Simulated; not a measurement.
# K_Li in LiF (Fm-3m): charge-transition levels and formation energies

Wanted: the transition levels of a substitutional impurity in LiF (Fm-3m), from a cell of 54 host atoms with 1 Li taken out and 1 K put in.

Calculated with an electronic-structure code; place-levels on PBEsol runs: charge-transition levels and formation energies with image-charge correction and potential alignment at the atomic sites; PAW set soft_1.

## Step 1: Set-up

The cell holds 54 atoms: 26 Li, 27 F and 1 K. Its edges and angles: a = 8.499 Å, b = 8.499 Å, c = 8.499 Å, α = 60.0°, β = 60.0°, γ = 60.0°. It derives from LiF (space group Fm-3m). Nearest the centre at fractional (0.667, 0.667, 0.333): K51 at 0.00 Å, F28 at 2.00 Å, F34 at 2.00 Å, F32 at 2.00 Å, F44 at 2.00 Å, F46 at 2.00 Å, F50 at 2.00 Å, Li13 at 2.83 Å.

As a file:

```xyz
54
Lattice="0.0000 6.0099 6.0099 6.0099 0.0000 6.0099 6.0099 6.0099 0.0000" Properties=species:S:1:pos:R:3 pbc="T T T"
Li    0.0000    0.0000    0.0000
F     2.0033    2.0033    2.0033
Li    2.0033    2.0033    0.0000
F     4.0066    4.0066    2.0033
Li    4.0066    4.0066    0.0000
F     6.0099    6.0099    2.0033
Li    2.0033    0.0000    2.0033
F     4.0066    2.0033    4.0066
Li    4.0066    2.0033    2.0033
F     6.0099    4.0066    4.0066
Li    6.0099    4.0066    2.0033
F     8.0132    6.0099    4.0066
Li    4.0066    0.0000    4.0066
F     6.0099    2.0033    6.0099
Li    6.0099    2.0033    4.0066
F     8.0132    4.0066    6.0099
Li    8.0132    4.0066    4.0066
F    10.0165    6.0099    6.0099
Li    0.0000    2.0033    2.0033
F     2.0033    4.0066    4.0066
Li    2.0033    4.0066    2.0033
F     4.0066    6.0099    4.0066
Li    4.0066    6.0099    2.0033
F     6.0099    8.0132    4.0066
Li    2.0033    2.0033    4.0066
F     4.0066    4.0066    6.0099
Li    4.0066    4.0066    4.0066
F     6.0099    6.0099    6.0099
Li    6.0099    6.0099    4.0066
F     8.0132    8.0132    6.0099
Li    4.0066    2.0033    6.0099
F     6.0099    4.0066    8.0132
Li    6.0099    4.0066    6.0099
F     8.0132    6.0099    8.0132
Li    8.0132    6.0099    6.0099
F    10.0165    8.0132    8.0132
Li    0.0000    4.0066    4.0066
F     2.0033    6.0099    6.0099
Li    2.0033    6.0099    4.0066
F     4.0066    8.0132    6.0099
Li    4.0066    8.0132    4.0066
F     6.0099   10.0165    6.0099
Li    2.0033    4.0066    6.0099
F     4.0066    6.0099    8.0132
Li    4.0066    6.0099    6.0099
F     6.0099    8.0132    8.0132
Li    6.0099    8.0132    6.0099
F     8.0132   10.0165    8.0132
Li    4.0066    4.0066    8.0132
F     6.0099    6.0099   10.0165
K     6.0099    6.0099    8.0132
F     8.0132    8.0132   10.0165
Li    8.0132    8.0132    8.0132
F    10.0165   10.0165   10.0165
```

Screening for the image-charge correction: ε∞ = 2.09, ε0 = 9.46, from a response run on this crystal (DFPT, PBEsol) at that run's own cell.

The cell's shortest repeat is 8.5 Å.

## Step 2: Charge states

Levels follow from differences of total energies between charge states, each relaxed by itself.

Each atom starts 0.05 Å or so off its site in a random direction: a symmetric start keeps its symmetry, and would miss off-centre moves and Jahn–Teller distortions. Forces are taken at one point at (¼, ¼, ¼). The cell holds 1 electron more than the neutral one, with a uniform background that keeps it neutral on the whole. The electron count is odd, so at least one spin is unpaired; this run locks the moment at 1 μB.

The sampling was tested on the host first: at the k-points planned (1x1x1 shifted 0.25 0.25 0.25) its energy lies 0.006 eV an atom from the dense-mesh value, under the bound of 0.02 eV set for this test; that bounds the host's error, not the defect's.

One of the inputs; charge, spin and start change from state to state.

File qm1_M1.relax/input.yaml:

```yaml
crystal:
  lattice:
    - [0.0, 2.00329385, 2.00329385]
    - [2.00329385, 0.0, 2.00329385]
    - [2.00329385, 2.00329385, 0.0]
  atoms:
    - { symbol: Li, position: [0.0, 0.0, 0.0] }
    - { symbol: F, position: [0.5, 0.5, 0.5] }
  supercell: [3, 3, 3]
  defects: [{ substitution: { at: 50, symbol: K } }]
total_charge: -1
basis:
  ecutwfc: 420
  xc_grid: 2
hamiltonian:
  xc: pbesol
  pseudopotentials: { kind: paw, paw: { folder: soft_1 }, xc_functional: pbe }
kpoints:
  mp_grid: { grid: [1, 1, 1], shift: [0.25, 0.25, 0.25] }
magnetization:
  spin_polarized: true
  initial_magnetization: 1
  spin_locking: { lock_magnetization: hard }
scf:
  occupations: { method: fixed }
  max_iter: 60
output:
  forces: true
  charged_corrections: { epsilon: 2.09, static_epsilon: 9.46 }
relax:
  f_tol: 0.02
  max_steps: 80
  random_displacement: { amplitude: 0.05, seed: 444 }
checkpoint:
  write: "../qm1_M1.relax.run"
  compress: false
  write_wavefunctions: true
  write_every: 100000
```

Launch:

```bash
$ dft run input.yaml --threads 4 --pin off --max-ram 7536MiB --backend cpu --events-out ev --progress --plain --runs-dir out
```

Defect states can disperse in a cell of this size, so the energy is taken again at a 2×2×2 shifted mesh, on the relaxed structure.

The run of this state that the levels use, under PBEsol:

File qm1_M1.point/input.yaml:

```yaml
crystal:
  checkpoint: "../qm1_M1.relax.run"
  host: checkpoint
total_charge: -1
basis:
  ecutwfc: 420
  xc_grid: 2
hamiltonian:
  xc: pbesol
  pseudopotentials: { kind: paw, paw: { folder: soft_1 }, xc_functional: pbe }
kpoints:
  mp_grid: { grid: [2, 2, 2], shift: [0.5, 0.5, 0.5] }
magnetization:
  spin_polarized: true
  initial_magnetization: 1
  spin_locking: { lock_magnetization: hard }
scf:
  occupations: { method: fermi_dirac, width: 0.01 }
  max_iter: 60
output:
  forces: true
  eigenvalues: true
  charged_corrections:
    epsilon: 2.09
    static_epsilon: 9.46
    defect_position: [0.666667, 0.666667, 0.333333]
  eigenstates: { localisation: true }
  populations: true
  efg: {}
  band_densities: [{ bands: [v1, v1] }, { bands: [c1, c1] }]
  write_density: true
  write_potential: true
  volumetric_format: npy
  elf: true
checkpoint:
  read: "../qm1_M1.relax.run"
  write: "../qm1_M1.point.run"
  compress: false
  write_wavefunctions: false
  write_every: 100000
```

Relaxations under PBEsol at one point at (¼, ¼, ¼); times on 4 threads of Arm Neoverse V1, shared host:

| charge | moment (μB) | occupations | outcome | steps | largest displacement against the far atoms (Å) | time |
| --- | --- | --- | --- | --- | --- | --- |
| −1 | 1 | fixed | converged | 5 | 0.27 | 41 s |
| 0 | 0 | fixed | converged | 6 | 0.26 | 20 s |
| +1 | 1 | fixed | not converged | 1 | - | 61 s |
| +1 | 1 | fermi-dirac | converged | 6 | 0.27 | 91 s |

Single points under PBEsol at a 2×2×2 shifted mesh; times on 4 threads of Arm Neoverse V1, shared host:

| charge | moment (μB) | occupations | outcome | time |
| --- | --- | --- | --- | --- |
| −1 | 1 | fermi-dirac | converged | 66 s |
| 0 | 0 | fermi-dirac | converged | 30 s |
| +1 | 1 | fermi-dirac | converged | 71 s |

Distances (Å) from K51 to the nearest atoms after relaxation with PBEsol:

| charge | moment (μB) | 1. | 2. | 3. | 4. | 5. | 6. |
| --- | --- | --- | --- | --- | --- | --- | --- |
| −1 | 1 | F 2.28 | F 2.28 | F 2.28 | F 2.28 | F 2.28 | F 2.28 |
| 0 | 0 | F 2.27 | F 2.27 | F 2.27 | F 2.27 | F 2.27 | F 2.27 |
| +1 | 1 | F 2.27 | F 2.27 | F 2.27 | F 2.27 | F 2.27 | F 2.27 |

## Step 3: place-levels, PBEsol

A charged cell interacts with its images and the background, and its potential has another zero than the host's. place-levels removes the first by a point-charge model, screened by the static dielectric constant since the ions have relaxed around the charge, and the second by comparing potentials at atoms far from the defect.

The host is a run of the defect-free crystal in the same cutoffs, grids and k-points, so that basis and sampling errors cancel in part in the differences. The host is run in a cell of 2 atoms on a matching mesh. Its band edges are searched through the zone by a band path, so the gap is smaller than, or equal to, that on the mesh. Chemical potentials are energies per atom of Li (bcc) and K (bcc), run with the same functional and cutoff.

File levels.point.yaml:

```yaml
host:
  run: host.point.run
states: [qm1_M1.point.run, q0.point.run, qp1_M1.point.run]
geometry_from:
  qm1_M1.point.run: qm1_M1.relax.run
  q0.point.run: q0.relax.run
  qp1_M1.point.run: qp1_M1.relax_smeared.run
chemical_potentials:
  Li:
    energy: -202.997011
    dataset: <sha256 of the dataset>
  K:
    energy: -1516.030681
    dataset: <sha256 of the dataset>
epsilon: 2.09
static_epsilon: 9.46
vertical:
  - { from: qm1_M1.point.run, to: qm1_M1.point_neutral.run }
  - { from: qp1_M1.point.run, to: qp1_M1.point_neutral.run }
```

Launch:

```bash
$ dft place-levels levels.point.yaml -- --threads 4 --pin off --max-ram 7536MiB
```

Numbers of over 12 decimals in the logs are rounded to 6 here.

Output:

```text
[... repeated set-up lines and file paths are left out, and long positions are rounded to six places ...]
(+1/0) 0.000 eV above the valence edge (-0.070 eV without the band-filling correction), 9.057 eV under the conduction edge
(0/-1) 9.133 eV above the valence edge (+9.909 eV without the band-filling correction), in the conduction band
formation energy of charge +1: +3.027 eV with the Fermi level at the valence edge
formation energy of charge 0: +3.027 eV with the Fermi level at the valence edge
formation energy of charge -1: +12.160 eV with the Fermi level at the valence edge
vertical -1 to 0: no energy, since no alignment is typed
  the change from vertical[0].from (qm1_M1.point.run) to vertical[0].to (qm1_M1.point_neutral.run): by its potential at epsilon 2.09 it stands at 0.667 0.666 0.333, with an rms radius of about 3.9 Å (2.2 2.2 2.2 Å across the planes of the cell's vectors); [...]
vertical +1 to 0: no energy, since no alignment is typed
  the change from vertical[1].from (qp1_M1.point.run) to vertical[1].to (qp1_M1.point_neutral.run): by its potential at epsilon 2.09 it stands at 0.657 0.663 0.325, with an rms radius of about 4.2 Å (2.4 2.4 2.4 Å across the planes of the cell's vectors); [...]
  edges by pbesol, gap 9.057 eV; the host is sampled to repeats of 17.00 Å
  the defect's cells are sampled to repeats of 17.00 Å, like sampling
  charge +1: -28488.0874 eV with its correction of +0.558 eV, at epsilon 9.46, aligned at sites: +0.2675 eV, mean over 21 atomic sites at or beyond 4.25 Å from the defect at [0.6667, 0.6667, 0.3333], with +0.000000 for the charge's moments and without [...]
  states[2] (qp1_M1.point.run): levels filled in part (TS 0.008 eV): its energy is of no whole electron's
  charge 0: +0.000 eV for its dipole among its images, +0.000 omitted
  charge -1: -28476.2545 eV with its correction of -0.136 eV, at epsilon 9.46, aligned at sites: +0.4267 eV, mean over 21 atomic sites at or beyond 4.25 Å from the defect at [0.6667, 0.6667, 0.3333], with -0.000000 for the charge's moments and without [...]
  of states[2] (qp1_M1.point.run): it parts from the run at its places by a charge that spreads by about 2.4 Å along one vector (1.2 Å or more is wide), by its potential at epsilon 2.09, taken for that of held ions (one typed too small widens it), where the [...]
  of states[1] (q0.point.run): its alignment with the host at atomic sites is doubtful: the cell is too small to show whether the defect's potential has decayed: take a larger one
  of states[0] (qm1_M1.point.run): it parts from the run at its places by a charge that spreads by about 2.2 Å along one vector (1.2 Å or more is wide), by its potential at epsilon 2.09, taken for that of held ions (one typed too small widens it), where the [...]
  of vertical[0].from (qm1_M1.point.run): its moments are held at its close (magnetization.spin_locking), by a field of 0.182 eV a Bohr magneton, and its energy and levels are of the state that this holds: a run that lets them go can end lower; [...]
  vertical[1].from (qp1_M1.point.run): levels filled in part (TS 0.008 eV): its energy is of no whole electron's
  of vertical[1].from (qp1_M1.point.run): it parts from the run at its places by a charge that spreads by about 2.4 Å along one vector (1.2 Å or more is wide), by its potential at epsilon 2.09, taken for that of held ions (one typed too small widens it), [...]
```

The job ended after 0.33 s (4 threads of Arm Neoverse V1, shared host).

Levels between the charges placed, in eV above the valence top:

```csv
,gap (eV),(+1/0),(0/−1)
PBEsol,9.06,0.00,9.13
```

Corrections by state:

```
charge  moment (μB)  image terms and alignment (eV)  band filling (eV)  ε used  over the lowest of its charge, as the program ranks them, band filling apart (eV)
    +1          1.0                           0.558             -0.070    9.46                                                                              0.000
     0          0.0                           0.000                  -       -                                                                              0.000
    −1          1.0                          -0.136             -0.777    9.46                                                                              0.000
```

The charged structures listed were also run neutral, and place-levels reads from each pair, by the potential or the spins, how wide the charge is by which they differ; that can be the carrier of either run.

```csv
charge,rms radius (Å),spread where it is widest against the cell (Å),wide from (Å),reading
+1,4.2,2.42,1.20,wide
−1,3.9,2.25,1.20,wide
```

The neutral runs of these pairs need not share the spin of the lowest neutral state, and very wide values only mean spread over the cell.

From the program's caveats on the states, each cut to its opening words:

- charge +1 (1 μB): it parts from the run at its places by a charge that spreads by about 2.4 Å along one vector (1.2 Å or more is wide), by its potential at epsilon 2.09, taken [...]
- charge +1 (1 μB): a band-filling correction moves a carrier to the host's band edge, which changes its energy by -0.070 eV
- charge +1 (1 μB), 0, −1 (1 μB): its alignment with the host at atomic sites is doubtful: the cell is too small to show whether the defect's potential has decayed: take a larger one
- charge −1 (1 μB): it parts from the run at its places by a charge that spreads by about 2.2 Å along one vector (1.2 Å or more is wide), by its potential at epsilon 2.09, taken [...]
- charge −1 (1 μB): a band-filling correction moves a carrier to the host's band edge, which changes its energy by -0.777 eV
- charge −1 (1 μB): its moments are held at its close (magnetization.spin_locking), by a field of 0.182 eV a Bohr magneton, and its energy and levels are of the state that this [...]

Formation energies (eV), elemental references (Δμ(Li) = 0.00 eV, Δμ(K) = 0.00 eV):

```csv
charge,Fermi level at the valence top,at the conduction bottom
+1,3.03,12.08
0,3.03,3.03
−1,12.16,3.10
```

## Step 4: Summary of results

```yaml
gap_of_the_host: 9.06 eV (PBEsol)
level_plus_1_over_0: 0.00 eV above the valence top (-0.07 eV above the valence top without the band-filling term)
level_0_minus_1: 9.13 eV above the valence top, past the conduction bottom (9.91 eV above the valence top without the band-filling term)
lowest_of_the_charges_placed_just_above_the_valence_top_0p02_ev: 0
lowest_of_the_charges_placed_just_below_the_conduction_bottom_0p02_ev: 0
lowest_formation_energy_at_mid_gap_of_the_charges_run_elemental_references: 3.03 eV
```

**Reading.** Of the charges placed (−1, 0 and +1), 0 is the lowest from 0.02 eV above the valence top to 0.02 eV below the conduction bottom, a gap of 9.06 eV. States placed: +1 at 1 μB; 0 at 0 μB; −1 at 1 μB. Other spin states or structures, where not listed, weren't placed. The program finds carriers beyond a band edge of the host and adds a band-filling term at charge −1 (-0.78 eV) and +1 (-0.07 eV); steps to such a charge show no bound level, and a defect level inside a band would be read the same way. K is taken at its element; compounds, which aren't counted here, bound the chemical potentials and would shift these formation energies. The program doubts the alignment of potentials for at least one state, a sign that the cell is small. What this leaves open: the images are only 8.5 Å apart; PBEsol makes the gap too small and tends to spread out bound carriers; where a gas molecule sets a chemical potential or the host's formation energy, its binding is uncorrected.

[Logs are printed without paths, hosts, clocks, repeated set-up lines and the standing remarks that a program may print on its own settings, such as how far it seeks lower states.]

[Hosts, paths, dates, database ids (printed as entryN), source tags and the programs' standing remarks are cut or masked in the printed files.]

[Where a table of states has a column of steps, it counts the stored structures, which are thinned; the runs took as many ionic steps or more.]

[A defect's name tells the site on which it was built; relaxed atoms can leave that site.]

[For some hosts the program warned that the k-mesh of the response run may be too coarse for force constants and the static dielectric constant; such warnings are not shown here.]
